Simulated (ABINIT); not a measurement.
# TlBr (Pm-3m): G0W0 in ABINIT against the exchange cutoff

How does the gap of TlBr (Pm-3m) converge in the exchange cutoff?

Main program and level: ABINIT 10.8.3; PBE and many-body steps on it, plane waves.

Most raw output is cut from this account.

## 1. Starting point

It takes space group Pm-3m (No. 221, cubic). Conventional cell: a = 3.980 Å, b = 3.980 Å, c = 3.980 Å, α = 90.00°, β = 90.00°, γ = 90.00°. Nearest to Tl lie 8 Br at 3.45 Å. Nearest to Br lie 8 Tl at 3.45 Å. Farther neighbours and most contacts between anions are not listed.

The cell and positions come from the Crystallography Open Database and are kept as given unless a step says otherwise. Spin-orbit coupling is left out unless a step names it.

## 2. Screening, 4×4×4 mesh, 153 bands, screening to 195.9 eV

This step: ABINIT 10.8.3; RPA screening on PBE, plane waves, norm-conserving pseudopotentials.

The RPA dielectric matrix is built and inverted for each q.

run.abi reads:

```
acell 3*1.0 Angstrom
rprim 
  3.980000000000 0.000000000000 0.000000000000
  0.000000000000 3.980000000000 0.000000000000
  0.000000000000 0.000000000000 3.980000000000
ntypat 2
znucl 81 35
natom 2
typat 1 2
xred 
  0.000000000000 0.000000000000 0.000000000000
  0.500000000000 0.500000000000 0.500000000000
pp_dirpath "pseudos"
pseudos "Tl.upf, Br.upf"
ecut 27
ngkpt 4 4 4
nshiftk 1
shiftk 0 0 0
kptopt 1
chksymbreak 0
istwfk *1
occopt 1
irdwfk 1
optdriver 3
nband 153
ecuteps 7.2
inclvkb 2
awtr 1
symchi 1
indata_prefix "in"
outdata_prefix "out"
tmpdata_prefix "tmp"
```

Launch:

```console
$ OMP_NUM_THREADS=1 mpirun -n 4 abinit run.abi > log
```

It took 40 s on 4 MPI ranks of AMD EPYC 7R13 (Zen 3), shared host; peak memory 1 GiB.

This step gave:

* ε∞ with local fields, on this mesh, along the program's q direction: 6.528
* the same without local fields: 7.705
* plasma frequency: 20.91 eV
* plane waves in the screening matrix: 389

Local fields lower ε∞ by 15 %. On a Γ-centred mesh this coarse the value itself is usually too large, while a short band sum pulls it down.

## 3. 2.7 Ha

This step: G0W0 on PBE, plane waves, norm-conserving pseudopotentials.

Changes to run.abi since step 2:

```diff
@@ -23,8 +23,17 @@
 irdwfk 1
-optdriver 3
+optdriver 4
 nband 153
+gwcalctyp 0
+ecutsigx 2.7
+symsigma 1
+nkptgw 2
+kptgw 
+  0.5000000000 0.0000000000 0.0000000000
+  0.0000000000 0.0000000000 0.0000000000
+bdgw 
+  8 13
+  8 12
 ecuteps 7.2
-inclvkb 2
-awtr 1
-symchi 1
+irdscr 1
+ppmodel 1
 indata_prefix "in"
```

It took 5.2 s on 4 MPI ranks; peak memory 0.54 GiB; 20 s of CPU time.

Numbers from this step:

| Item | Value |
| --- | --- |
| G0W0 gap on the points computed | 2.209 eV |
| starting gap on the mesh | 1.863 eV |
| k of the valence top | 0.5, 0, 0 |
| k of the conduction bottom | 0.5, 0, 0 |
| Z at the valence top | 0.8 |
| Z at the conduction bottom | 0.823 |
| least direct G0W0 gap on the computed points | 2.209 eV |

## 4. 5.4 Ha

Changes to run.abi since step 3:

```diff
@@ -26,3 +26,3 @@
 gwcalctyp 0
-ecutsigx 2.7
+ecutsigx 5.4
 symsigma 1
```

It took 18 s on 4 MPI ranks; peak memory 0.94 GiB; 72 s of CPU time.

Numbers from this step:

```
G0W0 gap on the points computed              : 2.789 eV
starting gap on the mesh                     : 1.863 eV
k of the valence top                         : 0.5, 0, 0
k of the conduction bottom                   : 0.5, 0, 0
Z at the valence top                         : 0.795
Z at the conduction bottom                   : 0.822
least direct G0W0 gap on the computed points : 2.789 eV
```

## 5. 10.8 Ha

The self-energy is evaluated for the states that the input lists, and the levels follow from it, in one-shot runs by the linearised quasiparticle equation.

Changes to run.abi since step 4:

```diff
@@ -26,3 +26,3 @@
 gwcalctyp 0
-ecutsigx 5.4
+ecutsigx 10.8
 symsigma 1
```

It took 40 s on 4 MPI ranks; peak memory 1.3 GiB.

This step gave:

- G0W0 gap on the points computed: 2.83 eV
- starting gap on the mesh: 1.863 eV
- k of the valence top: 0.5, 0, 0
- k of the conduction bottom: 0.5, 0, 0
- least direct G0W0 gap on the computed points: 2.83 eV

The gap on the mesh goes from 1.86 eV to 2.83 eV, a correction of +0.97 eV.

## 6. 18.9 Ha

Changes to run.abi since step 5:

```diff
@@ -26,3 +26,3 @@
 gwcalctyp 0
-ecutsigx 10.8
+ecutsigx 18.9
 symsigma 1
```

It took 40 s on 4 MPI ranks; peak memory 1.3 GiB.

This step gave:

- G0W0 gap on the points computed: 2.83 eV
- starting gap on the mesh: 1.863 eV
- k of the valence top: 0.5, 0, 0
- k of the conduction bottom: 0.5, 0, 0
- least direct G0W0 gap on the computed points: 2.83 eV

Against the run before, the gap moves by +0.000 eV.

## 7. 27 Ha

Changes to run.abi since step 6:

```diff
@@ -26,3 +26,3 @@
 gwcalctyp 0
-ecutsigx 18.9
+ecutsigx 27
 symsigma 1
```

Elapsed: 40 s, on 4 MPI ranks; peak memory 1.3 GiB.

This step gave:

| Item | Value |
| --- | --- |
| G0W0 gap on the points computed | 2.83 eV |
| starting gap on the mesh | 1.863 eV |
| k of the valence top | 0.5, 0, 0 |
| k of the conduction bottom | 0.5, 0, 0 |
| least direct G0W0 gap on the computed points | 2.83 eV |

Against the run before, the gap moves by +0.000 eV.

## 8. The runs together

Times are wall times on 4 MPI ranks of AMD EPYC 7R13 (Zen 3), shared host, good to a factor of about two. A run's time includes the screening step that it read.

```
    run   mesh  bands  screening cutoff (eV)  DFT gap (eV)  gap on the mesh (eV)  direct (eV)  ε∞ used  time
 2.7 Ha  4×4×4    153                  195.9         1.863                 2.209        2.209     6.53  45 s
 5.4 Ha  4×4×4    153                  195.9         1.863                 2.789        2.789     6.53  58 s
10.8 Ha  4×4×4    153                  195.9         1.863                 2.830        2.830     6.53  79 s
18.9 Ha  4×4×4    153                  195.9         1.863                 2.830        2.830     6.53  80 s
  27 Ha  4×4×4    153                  195.9         1.863                 2.830        2.830     6.53  80 s
```

## 9. What came out

| Item | Value |
| --- | --- |
| 2.7 Ha | 2.209 eV |
| 5.4 Ha | 2.789 eV |
| 10.8 Ha | 2.830 eV |
| 18.9 Ha | 2.830 eV |
| 27 Ha | 2.830 eV |
| known limits | not at the basis limit; exchange with frozen shells missing; no spin-orbit coupling; coarse k mesh |

The setting moved: exchange cutoff. From 2.7 Ha to 27 Ha the gap moves by +0.62 eV. It holds to 0.03 eV from 10.8 Ha on. Bands and screening cutoff are coupled, so a series along one setting does not show full convergence. Below the screening cutoff the correlation part is cut too. Bands and cutoff are finite, so the gap is not at the basis limit. The miss can reach some tenths of an eV and take either sign; the mesh is an error of its own. In the G0W0 runs levels were corrected at 2 k points alone, so a gap called «on the mesh» is the least over those, and an edge elsewhere would be missed. The 4×4×4 mesh is coarse for this cell, which bears on the long-range parts of exchange and screening. Where an edge is built on 6p states of lead, bismuth or thallium, scalar-relativistic gaps usually stand too wide, by a few tenths to over one eV. The norm-conserving file of at least one element keeps a d shell over frozen s and p shells of the same row. Exchange with those shells is missing from the self-energy, an error of 0.3 to 0.9 eV in cases checked, whose sign depends on which edge lies on those atoms. The many-body steps are scalar-relativistic: spin-orbit coupling is not in them.

[Paths, hosts, dates, memory and timing lines, banners, echoed tables and standing remarks are left out of the program output.]

[Logs are printed without paths, hosts, clocks, repeated set-up lines and the standing remarks that a program may print on its own settings, such as how far it seeks lower states.]

[Runs of the session that timed out or met a known fault of the program may be left out.]

[Hosts, paths, dates, database ids (printed as entryN), source tags and the programs' standing remarks are cut or masked in the printed files.]

[G0W0 gaps are taken among the corrected bands and points alone; a level outside them can change the order at an edge.]

[Where the unnamed code stands beside ABINIT at settings called matched, ABINIT's density can come from a denser mesh and the files from another edition; pairs whose starting gaps differed by over 0.03 eV were left out, so agreement reads better than it is.]
